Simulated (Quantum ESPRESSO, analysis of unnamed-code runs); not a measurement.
Computed results, one entry a study.

### Vibrations at H_O in Na2WO4 (Fd-3m) from displaced atoms (Quantum ESPRESSO)

The cell holds 56 atoms: 16 Na, 8 W, 31 O and 1 H. Cell: a = 9.115 Å, b = 9.115 Å, c = 9.115 Å, α = 90.0°, β = 90.0°, γ = 90.0°. It derives from Na2WO4. Nearest the centre at fractional (0.386, 0.386, 0.386): H53 at 0.18 Å, W24 at 1.92 Å, Na5 at 2.57 Å, Na9 at 2.57 Å, Na1 at 2.58 Å, O47 at 2.96 Å, O52 at 2.96 Å, O42 at 2.96 Å. The cell carries charge +1.

```
method               : Quantum ESPRESSO plane-wave DFT, PBEsol, GBRV 1.5 PBEsol potentials; relaxation of all atoms of a defect supercell at fixed charge in a uniform background (and 2 further levels or steps)
program              : Quantum ESPRESSO 7.5 and analysis of the unnamed code runs 0.2.0
settings of one run  : cutoff 612.256 eV, 229 bands, valence H: 1.0, Na: 9.0, O: 6.0, W: 14.0 e, potential kinds H: us, Na: us, O: us, W: us
cost                 : 31 runs, 51 min in all on 4 MPI ranks of Intel Xeon Platinum 8488C (Sapphire Rapids), shared host (the runs of this entry)
notes                : The cell carries charge +1 in a uniform background. The program’s warnings: negative rho. Limits: harmonic modes at zero temperature, one cell at the zone centre, and PBEsol’s own bond lengths, which move frequencies by a few per cent; hydrogen in a bridge or a short hydrogen bond is strongly anharmonic, and modes on the outer displaced atoms depend on the cut.
atoms displaced      : 5
highest modes        : 1916, 651 (2 modes), 317 (2 modes), 237 cm⁻¹
highest mode lies on : H53, share 0.99
```

The highest mode lies at 1916 cm⁻¹, with a share of 0.99 on H53. In the relaxed cell the nearest neighbours of H53 are W24 at 1.74 Å, Na5 at 2.69 Å and Na9 at 2.69 Å.

[Logs are printed without paths, hosts, clocks, repeated set-up lines and the standing remarks that a program may print on its own settings, such as how far it seeks lower states.]

[Hosts, paths, dates, database ids (printed as entryN), source tags and the programs' standing remarks are cut or masked in the printed files.]
